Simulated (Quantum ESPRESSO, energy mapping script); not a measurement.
**MnSe: J from the energies of magnetic orders**

Wanted: the magnetic order of MnSe, its couplings and an estimate of its ordering temperature, by PBE+U (4 eV), QE, GBRV.

Calculated with Quantum ESPRESSO 7.5; PBE with U = 4 eV on Mn d, ortho-atomic projectors; plane waves, U on orthogonalised atomic orbitals unless named otherwise, collinear spin, no spin–orbit coupling.

**1. Starting point**

Symmetry: P4/nmm, No. 129, tetragonal system. The conventional cell has a = 3.613 Å, b = 3.613 Å, c = 6.246 Å, α = 90.00°, β = 90.00°, γ = 90.00°. Nearest to Mn lie 4 Se at 2.39 Å and 4 Mn at 2.55 Å. Nearest to Se lie 4 Mn at 2.39 Å. Farther neighbours and most contacts between anions are not listed.

Structure file:

```cif
data_structure
_symmetry_space_group_name_H-M 'P 1'
_symmetry_Int_Tables_number 1
_cell_length_a 3.6133
_cell_length_b 3.6133
_cell_length_c 6.2464
_cell_angle_alpha 90.000
_cell_angle_beta 90.000
_cell_angle_gamma 90.000
_cell_volume 81.55
loop_
_atom_site_label
_atom_site_type_symbol
_atom_site_fract_x
_atom_site_fract_y
_atom_site_fract_z
_atom_site_occupancy
Mn1 Mn 0.00000 0.00000 0.00000 1
Mn2 Mn 0.50000 0.50000 0.00000 1
Se3 Se 0.50000 0.00000 0.75032 1
Se4 Se 0.00000 0.50000 0.24968 1
```

The cell comes from a database of computed structures, and need not be the one that the compound takes in experiment.

The U corrects the self-interaction that lets semilocal functionals spread d and f electrons too far. Its value here is typed, not computed. These runs use Quantum ESPRESSO.

**2. Which atoms carry moments**

One run in the crystal's own cell, under PBE with U = 3 eV on Mn d, ortho-atomic projectors, Quantum ESPRESSO with GBRV potentials, shows which elements keep a moment. Transition or f elements with 0.3 μB or more enter the spin model; moments induced on other atoms do not.

pw.in

```
&control
  calculation = 'scf'
  prefix = 'pw'
  outdir = './tmp/'
  pseudo_dir = './pseudo/'
  verbosity = 'low'
/
&system
  ibrav = 0
  nat = 4
  ntyp = 2
  ecutwfc = 45
  ecutrho = 360
  nbnd = 38
  occupations = 'smearing'
  smearing = 'fd'
  degauss = 0.00367493
  nspin = 2
  starting_magnetization(1) = 0.3000
/
&electrons
  conv_thr = 1.0e-08
  electron_maxstep = 120
  mixing_beta = 0.3
  mixing_mode = 'plain'
/
ATOMIC_SPECIES
  Mn 54.9380 Mn.upf
  Se 78.9710 Se.upf
CELL_PARAMETERS angstrom
  3.61328900 0.00000000 0.00000000
  0.00000000 3.61328900 0.00000000
  0.00000000 0.00000000 6.24635600
ATOMIC_POSITIONS crystal
  Mn 0.00000000 0.00000000 0.00000000
  Mn 0.50000000 0.50000000 0.00000000
  Se 0.50000000 0.00000000 0.75031700
  Se 0.00000000 0.50000000 0.24968300
K_POINTS automatic
  6 6 4 0 0 0
HUBBARD {ortho-atomic}
U Mn-3d 3
```

On the command line:

```console
> OMP_NUM_THREADS=1 mpirun -n 8 pw.x -nk 8 -in pw.in > pw.out
```

Log:

```text
Program PWSCF v.7.5 starts
[...]
unit-cell volume          =     550.3370 (a.u.)^3
     number of atoms/cell      =            4
[...]
number of electrons       =        42.00
     number of Kohn-Sham states=           38
     kinetic-energy cutoff     =      45.0000  Ry
     charge density cutoff     =     360.0000  Ry
     scf convergence threshold =      1.0E-08
[...]
Exchange-correlation= SLA  PW   PBE  PBE
[...]
Hubbard projectors: ortho-atomic
     Hubbard parameters of DFT+U (Dudarev formulation) in eV:
[...]
atomic species   magnetization
[...]
16 Sym. Ops., with inversion, found ( 8 have fractional translation)
[...]
number of k points=    30  Fermi-Dirac smearing, width (Ry)=  0.0037
[...]
Number of occupied Hubbard levels =   10.0000
     Atomic wfc used for Hubbard projectors are orthogonalized
[...]
iteration #  1     ecut=    45.00 Ry     beta= 0.30
[...]
Number of occupied Hubbard levels =   10.1999
     total energy              =    -509.17435841 Ry
     estimated scf accuracy    <       0.86739826 Ry
     total magnetization       =     9.15 Bohr mag/cell
     absolute magnetization    =     9.19 Bohr mag/cell
     iteration #  2     ecut=    45.00 Ry     beta= 0.30
[...]
total energy              =    -509.31155154 Ry
     estimated scf accuracy    <       0.36562769 Ry
     total magnetization       =     8.06 Bohr mag/cell
     absolute magnetization    =     8.26 Bohr mag/cell
     iteration #  3     ecut=    45.00 Ry     beta= 0.30
[...]
total energy              =    -509.36475605 Ry
     estimated scf accuracy    <       0.03541371 Ry
     total magnetization       =     8.75 Bohr mag/cell
     absolute magnetization    =     8.83 Bohr mag/cell
[...]
total energy              =    -509.38029689 Ry
[...]
iteration # 18     ecut=    45.00 Ry     beta= 0.30
[...]
total energy              =    -509.38029700 Ry
     estimated scf accuracy    <       0.00000008 Ry
     total magnetization       =     8.05 Bohr mag/cell
     absolute magnetization    =     8.33 Bohr mag/cell
     iteration # 19     ecut=    45.00 Ry     beta= 0.30
[...]
Magnetic moment per site  (integrated on atomic sphere of radius R)
     atom   1 (R=0.272)  charge= 13.1442  magn=  3.6208
     atom   2 (R=0.272)  charge= 13.1442  magn=  3.6208
[...]
17.4429  18.3360  21.1664  21.1664  22.0465  22.4981
          k = 0.0000 0.0000-0.2892 (  2802 PWs)   bands (ev):
[...]
16.8501  17.5490  20.3144  20.3144  22.4345  23.4700
          k = 0.0000 0.1667 0.0000 (  2829 PWs)   bands (ev):
[...]
k = 0.0000 0.1667-0.2892 (  2798 PWs)   bands (ev):
[...]
k = 0.0000 0.3333-0.2892 (  2792 PWs)   bands (ev):
[...]
k = 0.0000-0.5000 0.0000 (  2814 PWs)   bands (ev):
[...]
k = 0.0000-0.5000 0.1446 (  2812 PWs)   bands (ev):
[...]
[... cut ...]
[...]
k =-0.5000-0.5000 0.1446 (  2800 PWs)   bands (ev):
[...]
k =-0.5000-0.5000-0.2892 (  2840 PWs)   bands (ev):
[...]
------ SPIN DOWN ----------
[...]
k = 0.0000-0.5000 0.0000 (  2814 PWs)   bands (ev):
[...]
k = 0.0000-0.5000-0.2892 (  2816 PWs)   bands (ev):
[...]
k = 0.1667 0.3333-0.2892 (  2800 PWs)   bands (ev):
[...]
k = 0.1667-0.5000-0.2892 (  2800 PWs)   bands (ev):
[...]
k = 0.3333 0.3333 0.0000 (  2804 PWs)   bands (ev):
[...]
k = 0.3333 0.3333 0.1446 (  2802 PWs)   bands (ev):
[...]
k = 0.3333 0.3333-0.2892 (  2808 PWs)   bands (ev):
[...]
k = 0.3333-0.5000 0.0000 (  2802 PWs)   bands (ev):
[...]
k = 0.3333-0.5000 0.1446 (  2804 PWs)   bands (ev):
[...]
k = 0.3333-0.5000-0.2892 (  2816 PWs)   bands (ev):
[...]
k =-0.5000-0.5000 0.0000 (  2804 PWs)   bands (ev):
[...]
k =-0.5000-0.5000 0.1446 (  2800 PWs)   bands (ev):
[...]
19.1108  19.1108  23.7178  23.7178  23.8059  23.8059
          k =-0.5000-0.5000-0.2892 (  2840 PWs)   bands (ev):
[...]
8.5782   8.5782   8.8276   8.8276  11.4914  11.4914  11.8139  11.8139
    13.0734  13.0734  15.5796  15.5796  16.4084  16.4084  16.5441  16.5441
    17.4483  17.4483  24.6477  24.6477  25.0525  25.0525
     the Fermi energy is     8.7561 ev
!    total energy              =    -509.38029707 Ry
     estimated scf accuracy    <          2.9E-10 Ry
     smearing contrib. (-TS)   =      -0.00155938 Ry
     internal energy E=F+TS    =    -509.37873769 Ry
     The total energy is F=E-TS. E is the sum of the following terms:
     one-electron contribution =    -448.36948524 Ry
     hartree contribution      =     238.09271798 Ry
     xc contribution           =    -113.29876293 Ry
     ewald contribution        =    -185.99392370 Ry
     Hubbard energy            =       0.19071620 Ry
     total magnetization       =     8.04 Bohr mag/cell
     absolute magnetization    =     8.33 Bohr mag/cell
     convergence has been achieved in  19 iterations
=------------------------------------------------------------------------------=
   JOB DONE.
=------------------------------------------------------------------------------=
```

The job ended after 32 s (8 MPI ranks of Arm Neoverse V2, shared host; peak memory 1.2 GiB; 4.3 min of CPU time).

Spin moment in the sphere by atom:

```csv
atom,spin moment in the sphere (μB)
Mn1,3.62
Mn2,3.62
Se3,-0.02
Se4,-0.02
```

The run ends ferromagnetic; Mn carries the moments.

**3. Parallel start in cell A (4 atoms)**

The parallel order is the zero of energy for this cell and mesh.

The potential files are GBRV's for PBE; pw.x takes the functional from them.

Changes to pw.in since step 2:

```diff
@@ -39,4 +39,4 @@
 K_POINTS automatic
-  6 6 4 0 0 0
+  8 8 5 0 0 0
 HUBBARD {ortho-atomic}
-U Mn-3d 3
+U Mn-3d 4
```

Log:

```text
[banner, memory and clock lines left out]
Program PWSCF v.7.5 starts
[...]
unit-cell volume          =     550.3370 (a.u.)^3
     number of atoms/cell      =            4
[...]
number of electrons       =        42.00
     number of Kohn-Sham states=           38
     kinetic-energy cutoff     =      45.0000  Ry
     charge density cutoff     =     360.0000  Ry
     scf convergence threshold =      1.0E-08
[...]
Exchange-correlation= SLA  PW   PBE  PBE
[...]
Hubbard projectors: ortho-atomic
     Hubbard parameters of DFT+U (Dudarev formulation) in eV:
[...]
atomic species   magnetization
[...]
16 Sym. Ops., with inversion, found ( 8 have fractional translation)
[...]
number of k points=    45  Fermi-Dirac smearing, width (Ry)=  0.0037
[...]
Number of occupied Hubbard levels =   10.0000
     Atomic wfc used for Hubbard projectors are orthogonalized
[...]
iteration #  1     ecut=    45.00 Ry     beta= 0.30
[...]
Number of occupied Hubbard levels =   10.1656
     total energy              =    -509.13824565 Ry
     estimated scf accuracy    <       0.83508122 Ry
     total magnetization       =     9.53 Bohr mag/cell
     absolute magnetization    =     9.56 Bohr mag/cell
     iteration #  2     ecut=    45.00 Ry     beta= 0.30
[...]
total energy              =    -509.27076019 Ry
     estimated scf accuracy    <       0.26850493 Ry
     total magnetization       =     8.58 Bohr mag/cell
     absolute magnetization    =     8.71 Bohr mag/cell
     iteration #  3     ecut=    45.00 Ry     beta= 0.30
[...]
total energy              =    -509.30985622 Ry
     estimated scf accuracy    <       0.03401948 Ry
     total magnetization       =     9.23 Bohr mag/cell
     absolute magnetization    =     9.26 Bohr mag/cell
     iteration #  4     ecut=    45.00 Ry     beta= 0.30
[...]
total energy              =    -509.31892068 Ry
     estimated scf accuracy    <       0.00961640 Ry
     total magnetization       =     9.02 Bohr mag/cell
     absolute magnetization    =     9.09 Bohr mag/cell
     iteration #  5     ecut=    45.00 Ry     beta= 0.30
[...]
total energy              =    -509.32056804 Ry
     estimated scf accuracy    <       0.00123438 Ry
     total magnetization       =     9.02 Bohr mag/cell
     absolute magnetization    =     9.10 Bohr mag/cell
     iteration #  6     ecut=    45.00 Ry     beta= 0.30
[...]
total energy              =    -509.32145116 Ry
     estimated scf accuracy    <       0.00272208 Ry
     total magnetization       =     8.87 Bohr mag/cell
     absolute magnetization    =     8.99 Bohr mag/cell
     iteration #  7     ecut=    45.00 Ry     beta= 0.30
[...]
total energy              =    -509.32173791 Ry
     estimated scf accuracy    <       0.00228124 Ry
     total magnetization       =     8.86 Bohr mag/cell
     absolute magnetization    =     8.98 Bohr mag/cell
     iteration #  8     ecut=    45.00 Ry     beta= 0.30
[...]
total energy              =    -509.32155827 Ry
     estimated scf accuracy    <       0.00153191 Ry
     total magnetization       =     8.79 Bohr mag/cell
     absolute magnetization    =     8.93 Bohr mag/cell
     iteration #  9     ecut=    45.00 Ry     beta= 0.30
[...]
total energy              =    -509.32194881 Ry
     estimated scf accuracy    <       0.00164635 Ry
     total magnetization       =     8.83 Bohr mag/cell
     absolute magnetization    =     8.96 Bohr mag/cell
     iteration # 10     ecut=    45.00 Ry     beta= 0.30
[...]
total energy              =    -509.31756005 Ry
     estimated scf accuracy    <       0.00106454 Ry
     total magnetization       =     8.77 Bohr mag/cell
     absolute magnetization    =     8.92 Bohr mag/cell
[...]
total energy              =    -509.32312254 Ry
[...]
iteration # 15     ecut=    45.00 Ry     beta= 0.30
[...]
total energy              =    -509.32311552 Ry
     estimated scf accuracy    <       0.00001548 Ry
     total magnetization       =     8.68 Bohr mag/cell
     absolute magnetization    =     8.85 Bohr mag/cell
     iteration # 16     ecut=    45.00 Ry     beta= 0.30
[...]
total energy              =    -509.32313244 Ry
     estimated scf accuracy    <       0.00000087 Ry
     total magnetization       =     8.67 Bohr mag/cell
     absolute magnetization    =     8.84 Bohr mag/cell
     iteration # 17     ecut=    45.00 Ry     beta= 0.30
[...]
total energy              =    -509.32313225 Ry
     estimated scf accuracy    <       0.00000233 Ry
[...]
-0.000 -0.000  0.951  0.000  0.000
       0.000  0.000  0.000  0.982 -0.000
[...]
SPIN  2
     eigenvalues:
[...]
eigenvectors (columns):
[...]
occupation matrix ns (before diag.):
[...]
------------------------ ATOM    2 ------------------------
     Tr[ns(  2)] (up, down, total) =   4.83314  0.68509  5.51823
     Atomic magnetic moment for atom   2 =   4.14806
     SPIN  1
     eigenvalues:
[...]
eigenvectors (columns):
[...]
occupation matrix ns (before diag.):
[...]
SPIN  2
     eigenvalues:
[...]
eigenvectors (columns):
[...]
occupation matrix ns (before diag.):
       0.049 -0.000 -0.000  0.000  0.000
      -0.000  0.130 -0.000  0.000  0.000
      -0.000 -0.000  0.130  0.000  0.000
       0.000  0.000  0.000  0.088 -0.000
       0.000  0.000  0.000 -0.000  0.288
     Number of occupied Hubbard levels =   11.0365
 ------ SPIN UP ------------
          k = 0.0000 0.0000 0.0000 (  2817 PWs)   bands (ev):
   -72.7405 -72.6698 -41.6784 -41.6111 -41.5425 -41.5425 -41.2740 -41.2740
    -5.8751  -4.9847   1.1901   1.5358   2.2931   2.2931   2.2985   4.3033
     4.3033   4.3692   4.9439   5.3859   6.4822   6.9858   6.9858   8.2601
     9.8579   9.8579  10.9472  13.2202  14.7980  15.1568  15.5802  15.5802
    18.4149  19.3771  20.1431  21.9231  22.3728  22.3728
          k = 0.0000 0.0000 0.1157 (  2821 PWs)   bands (ev):
   -72.7405 -72.6698 -41.6784 -41.6111 -41.5425 -41.5425 -41.2740 -41.2740
    -5.8312  -5.0421   1.2119   1.5088   2.2862   2.2862   2.2985   4.3095
     4.3095   4.3720   5.1326   5.3860   6.4823   7.0360   7.0360   7.7849
     9.7400   9.7400  11.4618  13.2246  14.6798  15.2214  15.8166  15.8166
    17.6471  18.6463  21.4477  21.4477  21.5183  22.3138
          k = 0.0000 0.0000 0.2314 (  2802 PWs)   bands (ev):
   -72.7405 -72.6698 -41.6783 -41.6111 -41.5425 -41.5425 -41.2739 -41.2739
    -5.7426  -5.1528   1.2377   1.4786   2.2751   2.2751   2.2985   4.3193
[...]
16.9509  17.7086  20.4815  20.4815  22.4517  23.2059
          k = 0.0000 0.1250 0.0000 (  2827 PWs)   bands (ev):
[...]
18.4235  19.1315  20.5394  20.8138  21.4184  21.5254
          k = 0.0000 0.1250 0.1157 (  2816 PWs)   bands (ev):
[...]
18.0038  18.2902  20.5022  21.0872  21.4590  21.6418
          k = 0.0000 0.1250 0.2314 (  2800 PWs)   bands (ev):
[...]
16.8767  18.3986  19.9290  20.1848  21.7693  22.2026
          k = 0.0000 0.2500 0.0000 (  2823 PWs)   bands (ev):
[...]
17.7915  19.2895  19.4969  20.2486  20.2797  21.3135
          k = 0.0000 0.2500 0.1157 (  2809 PWs)   bands (ev):
[...]
17.6299  18.9777  19.1066  20.4687  20.8824  21.0561
          k = 0.0000 0.2500 0.2314 (  2803 PWs)   bands (ev):
[... cut ...]
[...]
18.9414  18.9414  21.2066  21.2066  21.7355  21.7355
          k = 0.0000-0.5000 0.1157 (  2808 PWs)   bands (ev):
[...]
18.6713  18.6713  21.4186  21.4186  21.7709  21.7709
          k = 0.0000-0.5000 0.2314 (  2818 PWs)   bands (ev):
[...]
k = 0.1250 0.1250 0.0000 (  2827 PWs)   bands (ev):
[...]
k = 0.1250-0.5000 0.0000 (  2810 PWs)   bands (ev):
[...]
k = 0.1250-0.5000 0.1157 (  2808 PWs)   bands (ev):
[...]
k = 0.1250-0.5000 0.2314 (  2796 PWs)   bands (ev):
[...]
k = 0.2500 0.3750 0.1157 (  2809 PWs)   bands (ev):
[...]
k = 0.2500 0.3750 0.2314 (  2804 PWs)   bands (ev):
[...]
k = 0.2500-0.5000 0.0000 (  2780 PWs)   bands (ev):
[...]
k = 0.2500-0.5000 0.1157 (  2808 PWs)   bands (ev):
[...]
k = 0.2500-0.5000 0.2314 (  2806 PWs)   bands (ev):
[...]
k = 0.3750 0.3750 0.0000 (  2802 PWs)   bands (ev):
[...]
k = 0.3750 0.3750 0.1157 (  2807 PWs)   bands (ev):
[...]
k = 0.3750 0.3750 0.2314 (  2812 PWs)   bands (ev):
[...]
k = 0.3750-0.5000 0.0000 (  2806 PWs)   bands (ev):
[...]
k = 0.3750-0.5000 0.1157 (  2804 PWs)   bands (ev):
[...]
20.2073  20.2073  22.3844  22.3844  22.7485  22.7485
          k = 0.3750-0.5000 0.2314 (  2806 PWs)   bands (ev):
[...]
18.6694  18.6694  22.5224  22.5224  24.1640  24.1640
          k =-0.5000-0.5000 0.0000 (  2804 PWs)   bands (ev):
[...]
21.2725  21.2725  21.7874  21.7874  22.0350  22.0350
          k =-0.5000-0.5000 0.1157 (  2808 PWs)   bands (ev):
[...]
13.3359  13.3359  14.8112  14.8112  15.6477  15.6477  18.3459  18.3459
    19.6416  19.6416  23.2305  23.2305  23.5271  23.5271
          k =-0.5000-0.5000 0.2314 (  2820 PWs)   bands (ev):
   -68.1936 -68.1936 -37.2836 -37.2836 -37.1077 -37.1077 -36.8940 -36.8940
    -4.2302  -4.2302   3.6455   3.6455   5.0017   5.0017   5.7407   5.7407
     8.7634   8.7634   9.2373   9.2373  11.7477  11.7477  12.1817  12.1817
    13.4958  13.4958  15.4359  15.4359  16.3383  16.3383  16.8546  16.8546
    17.9553  17.9553  24.5922  24.5922  25.1247  25.1250
     the Fermi energy is     8.8930 ev
!    total energy              =    -509.32313541 Ry
     estimated scf accuracy    <          9.6E-10 Ry
     smearing contrib. (-TS)   =      -0.00142115 Ry
     internal energy E=F+TS    =    -509.32171426 Ry
     The total energy is F=E-TS. E is the sum of the following terms:
     one-electron contribution =    -447.87578331 Ry
     hartree contribution      =     237.73758098 Ry
     xc contribution           =    -113.40080919 Ry
     ewald contribution        =    -185.99392370 Ry
     Hubbard energy            =       0.21122097 Ry
     total magnetization       =     8.67 Bohr mag/cell
     absolute magnetization    =     8.84 Bohr mag/cell
     convergence has been achieved in  19 iterations
```

Run time: 42 s. Hardware: 8 MPI ranks; peak memory 1.2 GiB; 5.6 min of CPU time.

Spin moment in the sphere by atom:

```csv
atom,spin moment in the sphere (μB)
Mn1,3.85
Mn2,3.85
Se3,0.00
Se4,0.00
```

The run ends ferromagnetic.

(Part 1 of 3 ends here.)

[Logs and program files are shortened in this print: banners, set-up blocks, solver, clock and traceback lines can be left out without a mark of their own.]

[Logs are printed without paths, hosts, clocks, repeated set-up lines and the standing remarks that a program may print on its own settings, such as how far it seeks lower states.]

[Hosts, paths, dates, database ids (printed as entryN), source tags and the programs' standing remarks are cut or masked in the printed files.]

[Where a cell is said to come from a database of computed structures, the database is the Materials Project.]
